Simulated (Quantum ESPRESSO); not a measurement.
# Bands by layer and vacuum level of the (100) face of bcc Na (8-atom slab), part 2 of 9

Aim: the bands that angle-resolved photoemission would see on the (100) face of bcc Na (8-atom slab), and the vacuum level.

Quantum ESPRESSO 7.5; DFT, PBEsol, plane waves, ultrasoft GBRV pseudopotentials, scalar-relativistic.

So far: The structure; Relaxing the atoms.

## 3. Self-consistent run

The self-consistent run comes first.

Input file scf.in:

```
&control
  calculation = 'scf'
  prefix = 'pes'
  outdir = './tmp'
  pseudo_dir = './pp'
  tprnfor = .true.
/
&system
  ibrav = 0
  nat = 8
  ntyp = 1
  ecutwfc = 40.0
  ecutrho = 200.0
  occupations = 'smearing'
  nbnd = 54
  smearing = 'fd'
  degauss = 0.00367
/
&electrons
  conv_thr = 4.8e-08
  mixing_beta = 0.3
  electron_maxstep = 120
  mixing_mode = 'local-TF'
/
ATOMIC_SPECIES
Na 22.9898 na_pbesol_v1.5.uspp.F.UPF
CELL_PARAMETERS angstrom
 4.281999840 0.000000000 0.000000000
 0.000000000 4.281999840 0.000000000
 0.000000000 0.000000000 27.987001080
ATOMIC_POSITIONS crystal
Na 1.000000000 1.000000000 0.765643860
Na 0.500000000 0.500000000 0.691231890
Na 1.000000000 1.000000000 0.615594820
Na 0.500000000 0.500000000 0.538249900
Na 1.000000000 1.000000000 0.461750100
Na 0.500000000 0.500000000 0.384405180
Na 1.000000000 1.000000000 0.308768110
Na 0.500000000 0.500000000 0.234356140
K_POINTS automatic
10 10 1 0 0 0
```

Started as:

```console
$ OMP_NUM_THREADS=1 mpirun -n 4 pw.x -nk 4 -in scf.in > scf.out
```

The log of the run:

```text
[banner, memory and clock lines left out]
Program PWSCF v.7.5 starts

          URL

     Message from routine setup:
     using ibrav=0 with symmetry is DISCOURAGED, use correct ibrav instead

     G-vector sticks info

     bravais-lattice index     =            0
     lattice parameter (alat)  =       8.0918  a.u.
     unit-cell volume          =    3462.9503 (a.u.)^3
     number of atoms/cell      =            8
     number of atomic types    =            1
     number of electrons       =        72.00
     number of Kohn-Sham states=           54
     kinetic-energy cutoff     =      40.0000  Ry
     charge density cutoff     =     200.0000  Ry
     scf convergence threshold =      4.8E-08
     mixing beta               =       0.3000
     number of iterations used =            8  local-TF  mixing
     Exchange-correlation= SLA  PW   PSX  PSC
                           (   1   4  10   8   0   0   0)

     celldm(1)=   8.091807  celldm(2)=   0.000000  celldm(3)=   0.000000
     celldm(4)=   0.000000  celldm(5)=   0.000000  celldm(6)=   0.000000

     crystal axes: (cart. coord. in units of alat)
               a(1) = (   1.000000   0.000000   0.000000 )
               a(2) = (   0.000000   1.000000   0.000000 )
               a(3) = (   0.000000   0.000000   6.535965 )

     reciprocal axes: (cart. coord. in units 2 pi/alat)
               b(1) = (  1.000000  0.000000  0.000000 )
               b(2) = (  0.000000  1.000000  0.000000 )
               b(3) = (  0.000000  0.000000  0.153000 )

     PseudoPot. # 1 for Na read from file:
     ./pp/na_pbesol_v1.5.uspp.F.UPF
     Pseudo is Ultrasoft, Zval =  9.0
     Generated by new atomic code, or converted to UPF format
     Using radial grid of  819 points,  5 beta functions with:
                l(1) =   0
                l(2) =   0
                l(3) =   1
                l(4) =   1
                l(5) =   2
     Q(r) pseudized with  8 coefficients,  rinner =    1.250   1.250   1.250
                                                       1.250   1.250

     atomic species   valence    mass     pseudopotential
     Na                9.00    22.98980     Na( 1.00)

     16 Sym. Ops., with inversion, found ( 8 have fractional translation)

   Cartesian axes

     site n.     atom                  positions (alat units)
         1        Na     tau(   1) = (   1.0000000   1.0000000   5.0042215  )
         2        Na     tau(   2) = (   0.5000000   0.5000000   4.5178674  )
         3        Na     tau(   3) = (   1.0000000   1.0000000   4.0235062  )
         4        Na     tau(   4) = (   0.5000000   0.5000000   3.5179825  )
         5        Na     tau(   5) = (   1.0000000   1.0000000   3.0179825  )
         6        Na     tau(   6) = (   0.5000000   0.5000000   2.5124588  )
         7        Na     tau(   7) = (   1.0000000   1.0000000   2.0180976  )
         8        Na     tau(   8) = (   0.5000000   0.5000000   1.5317435  )

     number of k points=    21  Fermi-Dirac smearing, width (Ry)=  0.0037
                       cart. coord. in units 2pi/alat
        k(    1) = (   0.0000000   0.0000000   0.0000000), wk =   0.0200000
        k(    2) = (   0.0000000   0.1000000   0.0000000), wk =   0.0800000
        k(    3) = (   0.0000000   0.2000000   0.0000000), wk =   0.0800000
        k(    4) = (   0.0000000   0.3000000   0.0000000), wk =   0.0800000
        k(    5) = (   0.0000000   0.4000000   0.0000000), wk =   0.0800000
        k(    6) = (   0.0000000  -0.5000000   0.0000000), wk =   0.0400000
        k(    7) = (   0.1000000   0.1000000   0.0000000), wk =   0.0800000
        k(    8) = (   0.1000000   0.2000000   0.0000000), wk =   0.1600000
        k(    9) = (   0.1000000   0.3000000   0.0000000), wk =   0.1600000
        k(   10) = (   0.1000000   0.4000000   0.0000000), wk =   0.1600000
        k(   11) = (   0.1000000  -0.5000000   0.0000000), wk =   0.0800000
        k(   12) = (   0.2000000   0.2000000   0.0000000), wk =   0.0800000
        k(   13) = (   0.2000000   0.3000000   0.0000000), wk =   0.1600000
        k(   14) = (   0.2000000   0.4000000   0.0000000), wk =   0.1600000
        k(   15) = (   0.2000000  -0.5000000   0.0000000), wk =   0.0800000
        k(   16) = (   0.3000000   0.3000000   0.0000000), wk =   0.0800000
        k(   17) = (   0.3000000   0.4000000   0.0000000), wk =   0.1600000
        k(   18) = (   0.3000000  -0.5000000   0.0000000), wk =   0.0800000
        k(   19) = (   0.4000000   0.4000000   0.0000000), wk =   0.0800000
        k(   20) = (   0.4000000  -0.5000000   0.0000000), wk =   0.0800000
        k(   21) = (  -0.5000000  -0.5000000   0.0000000), wk =   0.0200000

     Dense  grid:   165439 G-vectors     FFT dimensions: (  40,  40, 240)

     Smooth grid:   118393 G-vectors     FFT dimensions: (  36,  36, 216)

     Initial potential from superposition of free atoms

     starting charge      71.9486, renormalised to      72.0000

     negative rho (up, down):  4.916E-04 0.000E+00
     Starting wfcs are   40 randomized atomic wfcs +   14 random wfcs

     per-process dynamical memory:   181.0 Mb

     Self-consistent Calculation

     iteration #  1     ecut=    40.00 Ry     beta= 0.30
     Davidson diagonalization with overlap
     ethr =  1.00E-02,  avg # of iterations =  7.9

     Threshold (ethr) on eigenvalues was too large:
     Diagonalizing with lowered threshold

     Davidson diagonalization with overlap
     ethr =  3.19E-04,  avg # of iterations =  5.9

     negative rho (up, down):  1.499E-05 0.000E+00

     total energy              =    -761.28910331 Ry
     estimated scf accuracy    <       0.23001723 Ry

     iteration #  2     ecut=    40.00 Ry     beta= 0.30
     Davidson diagonalization with overlap
     ethr =  3.19E-04,  avg # of iterations =  1.0

     negative rho (up, down):  1.051E-07 0.000E+00

     total energy              =    -761.26102813 Ry
     estimated scf accuracy    <       0.16785996 Ry

     iteration #  3     ecut=    40.00 Ry     beta= 0.30
     Davidson diagonalization with overlap
     ethr =  2.33E-04,  avg # of iterations =  6.4

     total energy              =    -761.27235306 Ry
     estimated scf accuracy    <       0.00773969 Ry

     iteration #  4     ecut=    40.00 Ry     beta= 0.30
     Davidson diagonalization with overlap
     ethr =  1.07E-05,  avg # of iterations =  8.3

     total energy              =    -761.27327000 Ry
     estimated scf accuracy    <       0.02314030 Ry

     iteration #  5     ecut=    40.00 Ry     beta= 0.30
     Davidson diagonalization with overlap
     ethr =  1.07E-05,  avg # of iterations =  2.5

[...]
estimated scf accuracy    <       0.00181539 Ry

     iteration #  8     ecut=    40.00 Ry     beta= 0.30
     Davidson diagonalization with overlap
     ethr =  2.52E-06,  avg # of iterations =  6.5

     total energy              =    -761.27205485 Ry
     estimated scf accuracy    <       0.00007513 Ry

     iteration #  9     ecut=    40.00 Ry     beta= 0.30
     Davidson diagonalization with overlap
     ethr =  1.04E-07,  avg # of iterations =  1.2

     total energy              =    -761.27209010 Ry
     estimated scf accuracy    <       0.00003602 Ry

     iteration # 10     ecut=    40.00 Ry     beta= 0.30
     Davidson diagonalization with overlap
     ethr =  5.00E-08,  avg # of iterations =  3.9

     total energy              =    -761.27210138 Ry
     estimated scf accuracy    <       0.00001648 Ry

     iteration # 11     ecut=    40.00 Ry     beta= 0.30
     Davidson diagonalization with overlap
     ethr =  2.29E-08,  avg # of iterations =  3.8

     total energy              =    -761.27210214 Ry
     estimated scf accuracy    <       0.00000091 Ry

     iteration # 12     ecut=    40.00 Ry     beta= 0.30
     Davidson diagonalization with overlap
     ethr =  1.27E-09,  avg # of iterations =  2.4

     total energy              =    -761.27210193 Ry
     estimated scf accuracy    <       0.00000061 Ry

     iteration # 13     ecut=    40.00 Ry     beta= 0.30
     Davidson diagonalization with overlap
     ethr =  8.47E-10,  avg # of iterations =  1.9

     total energy              =    -761.27210223 Ry
     estimated scf accuracy    <       0.00000005 Ry

     iteration # 14     ecut=    40.00 Ry     beta= 0.30
     Davidson diagonalization with overlap
     ethr =  7.16E-11,  avg # of iterations =  2.0

     End of self-consistent calculation

          k = 0.0000 0.0000 0.0000 ( 14823 PWs)   bands (ev):

   -53.3241 -53.3241 -52.9483 -52.9483 -52.9401 -52.9401 -52.9311 -52.9298
   -25.4146 -25.4146 -25.3986 -25.3986 -25.3986 -25.3986 -25.0378 -25.0375
   -25.0347 -25.0347 -25.0341 -25.0341 -25.0248 -25.0241 -25.0211 -25.0211
   -25.0202 -25.0202 -25.0180 -25.0160 -25.0160 -25.0077 -25.0068 -25.0068
    -3.1976  -2.9130  -2.3950  -1.6974  -0.8798   0.0002   0.8579   1.7666
     2.2012   3.3450   3.3954   4.3712   4.6371   4.6439   4.6439   4.8891
     4.8892   4.9253   5.1431   5.2998   5.3532   5.3532

          k = 0.0000 0.1000 0.0000 ( 14771 PWs)   bands (ev):

   -53.3241 -53.3241 -52.9483 -52.9483 -52.9401 -52.9401 -52.9311 -52.9298
   -25.4146 -25.4146 -25.3990 -25.3990 -25.3986 -25.3986 -25.0381 -25.0375
   -25.0352 -25.0351 -25.0343 -25.0338 -25.0243 -25.0240 -25.0212 -25.0211
   -25.0210 -25.0204 -25.0176 -25.0165 -25.0160 -25.0074 -25.0071 -25.0070
    -3.1132  -2.8290  -2.3117  -1.6149  -0.7983   0.0802   0.9359   1.8417
     2.2777   3.1763   3.3624   3.5625   3.5996   4.0205   4.6912   4.7156
     4.8640   4.9608   5.3165   5.4249   5.4901   5.5263

          k = 0.0000 0.2000 0.0000 ( 14796 PWs)   bands (ev):

   -53.3241 -53.3241 -52.9483 -52.9483 -52.9401 -52.9401 -52.9310 -52.9299
   -25.4145 -25.4145 -25.4000 -25.4000 -25.3985 -25.3985 -25.0388 -25.0379
   -25.0372 -25.0367 -25.0333 -25.0329 -25.0243 -25.0228 -25.0224 -25.0214
   -25.0212 -25.0208 -25.0176 -25.0172 -25.0159 -25.0081 -25.0073 -25.0069
[...]
4.9309   5.0938   5.1146   5.1759   5.5644   5.6403

          k = 0.0000 0.3000 0.0000 ( 14782 PWs)   bands (ev):

[...]
4.1584   4.7707   5.2907   5.5303   5.5353   5.6533

          k = 0.0000 0.4000 0.0000 ( 14766 PWs)   bands (ev):

[...]
4.5908   4.6729   4.7229   5.1286   5.7959   6.0391

          k = 0.0000-0.5000 0.0000 ( 14740 PWs)   bands (ev):

[...]
4.2404   4.2404   5.3249   5.3249   5.4488   5.4488

          k = 0.1000 0.1000 0.0000 ( 14761 PWs)   bands (ev):

[...]
4.5279   4.5328   5.1911   5.3419   5.4859   5.5068

          k = 0.1000 0.2000 0.0000 ( 14779 PWs)   bands (ev):

[...]
4.1382   4.2862   4.5237   5.1373   5.2023   5.7214

          k = 0.1000 0.3000 0.0000 ( 14787 PWs)   bands (ev):

[...]
4.1002   4.4487   4.4975   4.8226   4.9080   5.5142

          k = 0.1000 0.4000 0.0000 ( 14762 PWs)   bands (ev):

[...]
4.4505   4.5945   4.7317   5.0078   5.0279   5.1934

          k = 0.1000-0.5000 0.0000 ( 14758 PWs)   bands (ev):

[...]
4.3101   4.3101   5.1473   5.1473   5.3202   5.3207

          k = 0.2000 0.2000 0.0000 ( 14771 PWs)   bands (ev):

[...]
4.0045   4.1957   4.2180   4.2567   4.9076   5.1713

          k = 0.2000 0.3000 0.0000 ( 14781 PWs)   bands (ev):

[...]
3.6513   4.1779   4.2658   4.4848   4.5830   4.9720

          k = 0.2000 0.4000 0.0000 ( 14789 PWs)   bands (ev):

[...]
3.9504   4.0284   4.1648   4.6962   4.7290   5.0161

          k = 0.2000-0.5000 0.0000 ( 14782 PWs)   bands (ev):

[...]
4.0969   4.0969   4.2428   4.2428   4.6688   4.6688

          k = 0.3000 0.3000 0.0000 ( 14802 PWs)   bands (ev):

[...]
3.4835   3.7208   4.0985   4.3899   4.6480   4.7292

          k = 0.3000 0.4000 0.0000 ( 14841 PWs)   bands (ev):

[...]
3.6236   3.6765   3.8433   3.8620   4.2793   4.3133

          k = 0.3000-0.5000 0.0000 ( 14846 PWs)   bands (ev):

[...]
3.5080   3.5080   3.7394   3.7394   4.2493   4.2494

          k = 0.4000 0.4000 0.0000 ( 14844 PWs)   bands (ev):

[...]
3.0206   3.3498   3.4788   3.4959   3.9216   4.1829

          k = 0.4000-0.5000 0.0000 ( 14840 PWs)   bands (ev):

[...]
0.1500   0.1500   0.4163   0.4163   0.9063   0.9063   1.5591   1.5591
     1.8035   1.8035   2.0626   2.0626   2.3593   2.3593   2.5297   2.5297
     3.1866   3.1866   3.3362   3.3362   4.0038   4.0038

          k =-0.5000-0.5000 0.0000 ( 14888 PWs)   bands (ev):

   -53.3240 -53.3240 -52.9481 -52.9481 -52.9400 -52.9400 -52.9303 -52.9303
   -25.4138 -25.4138 -25.4023 -25.4023 -25.4023 -25.4023 -25.0412 -25.0412
   -25.0401 -25.0401 -25.0334 -25.0334 -25.0254 -25.0254 -25.0254 -25.0254
   -25.0227 -25.0227 -25.0185 -25.0185 -25.0139 -25.0139 -25.0078 -25.0078
     0.6800   0.6800   0.9328   0.9328   1.1181   1.1181   1.3964   1.3964
     1.4086   1.4086   1.8943   1.8943   2.0681   2.0681   2.4987   2.4987
     2.8665   2.8665   3.4828   3.4828   3.7657   3.7657

     the Fermi energy is    -0.1440 ev

!    total energy              =    -761.27210211 Ry
     estimated scf accuracy    <          9.2E-09 Ry
     smearing contrib. (-TS)   =      -0.00270089 Ry
     internal energy E=F+TS    =    -761.26940123 Ry

     The total energy is F=E-TS. E is the sum of the following terms:
     one-electron contribution =   -2082.78501453 Ry
     hartree contribution      =    1038.95188381 Ry
     xc contribution           =    -112.36328277 Ry
     ewald contribution        =     394.92701227 Ry

     convergence has been achieved in  14 iterations

     Forces acting on atoms (cartesian axes, Ry/au):

     atom    1 type  1   force =     0.00000000    0.00000000   -0.00134163
     atom    2 type  1   force =     0.00000000    0.00000000   -0.00069855
     atom    3 type  1   force =     0.00000000    0.00000000   -0.00075086
     atom    4 type  1   force =     0.00000000    0.00000000    0.00022149
     atom    5 type  1   force =     0.00000000    0.00000000   -0.00022149
     atom    6 type  1   force =     0.00000000    0.00000000    0.00075086
     atom    7 type  1   force =     0.00000000    0.00000000    0.00069855
     atom    8 type  1   force =     0.00000000    0.00000000    0.00134163

     Total force =     0.002409     Total SCF correction =     0.000158

     XML data file, charge density, pseudopotentials, collected wavefunctions

                                        0.00s GPU  (     481 calls)
```

Elapsed: 2 min, on 4 MPI ranks of Arm Neoverse V2, shared host; 8 min of CPU time.

Numbers from this step:

```
free energy  : -10357.6346 eV
Fermi energy : -0.1440 eV
```

## 4. Planar potential and vacuum level

pp.x writes the bare plus Hartree potential and average.x takes its planar mean, whose flat part in the vacuum is the vacuum level.

Input file pp.in:

```
&inputpp
  prefix = 'pes'
  outdir = './tmp'
  filplot = 'v.dat'
  plot_num = 11
/
```

Input file average.in:

```
1
v.dat
1.0
400
3
3.779
```

Started as:

```console
$ OMP_NUM_THREADS=1 pp.x -in pp.in > pp.out
$ OMP_NUM_THREADS=1 average.x < average.in > average.out
```

The log of the run:

```text
[banner, memory and clock lines left out]
Program POST-PROC v.7.5 starts

          URL

     ./tmp/pes.save/

     IMPORTANT: XC functional enforced from input :
     Exchange-correlation= PBESOL
                           (   1   4  10   8   0   0   0)
     Any further DFT definition will be discarded
     Please, verify this is what you really want

     G-vector sticks info

     Calling punch_plot, plot_num =  11
     Writing data to file  v.dat
     Message from routine chdens:
     namelist plot not found or invalid, exiting
```

Wall time 1.8 s (1 MPI rank).

This step gave:

```yaml
work_function_upper_face: 2.634 eV
work_function_lower_face: 2.634 eV
```

The planar mean, electrostatic potential oscillates, so the rows of the table below give means over windows of 2.1 Å about each position, cut where the curve ends. Its maxima inside the range that stand out by 2 % of the span (Å: eV): 6.6: 17.2, 8.7: 17.3, 10.8: 17.3, 12.9: 17.3, 15.0: 17.3, 17.2: 17.3, 19.3: 17.3, 21.4: 17.2. Its minima: 5.7: 0.930, 7.3: 0.665, 9.4: 0.711, 12.1: 0.806, 14.3: 0.790, 15.9: 0.806, 18.5: 0.711, 20.6: 0.665, 22.2: 0.930.

From the Fermi level. Planar mean, electrostatic potential against z; means over each step:

```csv
z (Å),"planar mean, electrostatic potential (eV)"
1.05,2.63
3.15,2.60
5.25,2.98
7.35,7.27
9.45,7.12
11.55,6.91
13.65,7.07
15.75,7.01
17.85,7.17
19.95,7.27
22.05,7.06
24.15,2.51
26.25,2.63
```

(Continued in part 3 of 9.)

[Logs are printed without paths, hosts, clocks, repeated set-up lines and the standing remarks that a program may print on its own settings, such as how far it seeks lower states.]

[Hosts, paths, dates, database ids (printed as entryN), source tags and the programs' standing remarks are cut or masked in the printed files.]

[Maps of the electrostatic potential energy from the unnamed code leave out the sawtooth potential of an applied field or a dipole correction, so their vacuum need not be flat; work functions include it.]
